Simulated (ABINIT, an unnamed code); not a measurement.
An input for ABINIT 10.8.3.22 (patched build) (BN (R3m)):

```
acell 3*1.0 Angstrom
rprim 
  1.251121783212 0.722335498301 3.372934403305
  -1.251121783212 0.722335498301 3.372934403305
  -0.000000000000 -1.444670996678 3.372934403289
ntypat 2
znucl 5 7
natom 2
typat 1 2
xred 
  0.999671200000 0.999671200000 0.999671200000
  0.332761800000 0.332761800000 0.332761800000
pp_dirpath "pseudos"
pseudos "B.upf, N.upf"
ecut 36
ngkpt 6 6 6
nshiftk 1
shiftk 0 0 0
kptopt 1
chksymbreak 0
istwfk *1
occopt 1
irdwfk 1
optdriver 3
nband 33
ecuteps 6.5
inclvkb 2
awtr 1
symchi 1
indata_prefix "in"
outdata_prefix "out"
tmpdata_prefix "tmp"
```

```sh
abinit run.abi > log
```

**Question.** How long will it take on 1 MPI rank of Arm Neoverse V1, shared host, and how much memory?

It took 2.1 min; on shared hardware allow 64 s to 4.3 min. Peak host memory was 0.4 GiB.

[Paths, hosts, dates, memory and timing lines, banners, echoed tables and standing remarks are left out of the program output.]

[Logs are printed without paths, hosts, clocks, repeated set-up lines and the standing remarks that a program may print on its own settings, such as how far it seeks lower states.]

[Runs of the session that timed out or met a known fault of the program may be left out.]

[Hosts, paths, dates, database ids (printed as entryN), source tags and the programs' standing remarks are cut or masked in the printed files.]

[G0W0 gaps are taken among the corrected bands and points alone; a level outside them can change the order at an edge.]

[Where the unnamed code stands beside ABINIT at settings called matched, ABINIT's density can come from a denser mesh and the files from another edition; pairs whose starting gaps differed by over 0.03 eV were left out, so agreement reads better than it is.]
